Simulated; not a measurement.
## Two sublattices by hand: the ordering temperature of KCo2S2

Given the couplings of KCo2S2, at what temperature do the two kinds of site order in mean field, and which carries the larger order?

Method: PBEsol with U = 3.5 eV on Co d; plane-wave spin-polarised DFT, collinear, PAW, exchange couplings from one run's states; PAW set soft_1.

In doubt: couplings from runs with rigid moments are approximate, which bears on exchange couplings and what follows from them.

## 1. The starting structure

It takes space group I4/mmm (No. 139, tetragonal). Conventional cell: a = 3.673 Å, b = 3.673 Å, c = 13.655 Å, α = 90.00°, β = 90.00°, γ = 90.00°. Nearest to K lie 8 S at 3.27 Å. Nearest to Co lie 4 S at 2.33 Å and 4 Co at 2.60 Å. Nearest to S lie 4 Co at 2.33 Å and 4 K at 3.27 Å. Farther neighbours and most contacts between anions are not listed.

## 2. Given

Input file input.yaml:

```yaml
crystal:
  lattice:
    - [-1.8366993033, 1.8366993033, 6.8277006945]
    - [3.6733986066, -3.6733986066, 13.655401389]
    - [1.8366993033, 1.8366993033, -6.8277006945]
  atoms:
    - { symbol: K, position: [0.0, 0.0, 0.0] }
    - { symbol: K, position: [0.0, 0.5, 0.0] }
    - { symbol: Co, position: [0.25, 0.375, 0.5], spin: 1.9 }
    - { symbol: Co, position: [0.25, 0.875, 0.5], spin: -1.9 }
    - { symbol: Co, position: [0.75, 0.125, 0.5], spin: 2.1 }
    - { symbol: Co, position: [0.75, 0.625, 0.5], spin: -2.1 }
    - { symbol: S, position: [0.64527043, 0.322635215, 0.0] }
    - { symbol: S, position: [0.64527043, 0.822635215, 0.0] }
    - { symbol: S, position: [0.35472957, 0.177364785, 0.0] }
    - { symbol: S, position: [0.35472957, 0.677364785, 0.0] }
magnetization:
  spin_polarized: true
kpoints:
  mp_grid: { grid: [10, 5, 10] }
  band_path:
    path:
      - [0.0, 0.0, 0.0]
      - [-0.268091192, 0.5361823839, -0.268091192]
      - [0.268091192, 1.4638176161, -0.731908808]
      - [0.5, 1.0, -0.5]
      - [0.0, 0.0, 0.0]
      - [0.5, 0.5, -0.5]
      - [0.259045596, 0.981908808, -0.740954404]
    npoints: 11
hamiltonian:
  xc: pbesol
  hubbard:
    sites: [{ species: Co, l: d, u_eff: 3.5, starting_ns: occupation_matrices }]
    projectors: ortho-atomic
  pseudopotentials: { kind: paw, paw: { folder: soft_1 }, xc_functional: pbe }
scf:
  occupations: { method: fermi_dirac, width: 0.05 }
  lower_state_search: "off"
output:
  write_bands: true
  eigenstates:
    nscf_kmesh: { grid: [10, 5, 10] }
    top_band: c110
    exchange_couplings: { magnetic: [{ species: Co }] }
checkpoint:
  read: ground.run
```

Started as:

```bash
$ dft run input.yaml --threads 4 --pin off --max-ram 8192MiB --backend cpu --events-out ev --progress --plain --runs-dir out
```

Numbers of over 12 decimals in the logs are rounded to 6 here.

Log:

```text
[...]
k-point 1 ↑: bands = [... 51 lower, 8.0688, 8.3229, 8.4468, 8.8606, 10.0506, 10.3235, 10.6971, 11.0680, ... 12 higher]
  k-point 2 ↑: bands = [... 51 lower, 7.9184, 8.0933, 8.2630, 8.7866, 9.9915, 10.1544, 10.3862, 10.9670, ... 12 higher]
  k-point 140 ↓: bands = [... 51 lower, 7.8085, 8.2474, 8.6625, 8.7309, 10.0918, 10.3234, 10.9390, 11.1291, ... 12 higher]
Occupation matrices written to <dir>
[key lines of the parts left out:]
SCF converged after 24 iterations
Magnetization: -0.0000 μB (55.0000 up, 55.0000 down)
Free energy (F): -26942.003972 eV
Fermi energy:    9.271370 eV
```

Wall time 8.8 min (4 threads of Intel Xeon Platinum 8488C (Sapphire Rapids), shared host); peak memory 5.5 GiB; 34 min of CPU time.

No rotation is typed; constrained moments failed or did not fit here, and the run fell back to rigid ones.

This run about the antiferromagnetic state, at rigid moments, gave the couplings below, with E = −Σ J_ij e_i·e_j over ordered pairs of unit vectors. The magnetic atoms fall into two kinds: Co(A) (Co3 and Co4) and Co(B) (Co5 and Co6). For one atom of each kind the table lists the shells whose term z × |J| reaches 3 % of the larger total from either end (a cut chosen so that the result stays within 4 % of the full sum); s is +1 for parallel and −1 for opposed moments in this state.

| from | to | distance (Å) | z | s | J (meV) | z s J (meV) |
| --- | --- | --- | --- | --- | --- | --- |
| Co(A) | Co(A) | 3.67 | 2 | +1 | -1.06 | -2.12 |
| Co(A) | Co(A) | 3.67 | 2 | -1 | 1.08 | -2.16 |
| Co(A) | Co(B) | 2.60 | 2 | +1 | 24.9 | 49.8 |
| Co(A) | Co(B) | 2.60 | 2 | -1 | -7.67 | 15.3 |
| Co(A) | Co(B) | 5.81 | 2 | +1 | -1 | -2 |
| Co(B) | Co(A) | 2.60 | 2 | +1 | 24.9 | 49.8 |
| Co(B) | Co(A) | 2.60 | 2 | -1 | -7.67 | 15.3 |
| Co(B) | Co(A) | 5.81 | 2 | +1 | -1 | -2 |
| Co(B) | Co(B) | 3.67 | 2 | +1 | -6.9 | -13.8 |
| Co(B) | Co(B) | 3.67 | 2 | -1 | -4.42 | 8.84 |
| Co(B) | Co(B) | 5.19 | 4 | -1 | -1.24 | 4.96 |

## 3. The molecular fields

Let m_A and m_B be the thermal means along each atom's own direction. Each pair counts twice, so an atom of kind a feels h_a = 2 Σ_b M_ab m_b, with M_ab the sum of z s J from a to the atoms of kind b. For classical unit spins m_a ≈ h_a/(3 k_BT) near the transition, so order sets in where k_BT = (2/3) λ, with λ the largest eigenvalue of M.

| M (meV) | to Co(A) | to Co(B) |
| --- | --- | --- |
| from Co(A) | -4.28 | 63.14 |
| from Co(B) | 63.14 | -8.88e-16 |

λ = (M_AA + M_BB)/2 + √[((M_AA − M_BB)/2)² + M_AB M_BA] = -2.140 + √[(-2.140)² + 3987] = 61.0 meV, so T = 2 × 61.04 / (3 × 0.08617) = 472 K. The program, with all shells, gives 460 K.

## 4. What came out

```yaml
largest_eigenvalue_of_m: 61.0 meV
mean_field_temperature_by_hand: 472 K
mean_field_temperature_of_the_program: 460 K
```

**Reading.** The 2 × 2 matrix gives a mean-field temperature of 472 K, 2.7 % from the program's value. The eigenvector has m_B/m_A = 1.0: just below the transition both kinds order alike.

To bear in mind: In sibling runs with other settings (the Hubbard U and strain; 3 of 3 at rigid moments) this order has 515 K in mean field; it is not, or not firmly, in 2 (U = 1.75 eV on Co d and U = 5.25 eV on Co d). This exercise is set only for crystals whose listed pairs give the program's mean-field value within 4 %, so that agreement is no test of the method. Temperatures are for classical spins of fixed length. Couplings at rigid moments can miss size and sign. The cell is a computed entry of a database, at its computed volume; whether it is the phase that this substance takes at low temperature was not checked, so the results belong to this structure alone. Left out of this account: 1 Monte Carlo run that failed a check (kept pairs that miss the full mean field or do not join the spins in all directions, a cold end out of equilibrium, or a doubtful anisotropy). The program's own search for lower states was off in the run that this rests on.

[Logs and program files are shortened in this print: banners, set-up blocks, solver, clock and traceback lines can be left out without a mark of their own.]

[Logs are printed without paths, hosts, clocks, repeated set-up lines and the standing remarks that a program may print on its own settings, such as how far it seeks lower states.]

[Hosts, paths, dates, database ids (printed as entryN), source tags and the programs' standing remarks are cut or masked in the printed files.]

[Where a cell is said to come from a database of computed structures, the database is the Materials Project.]
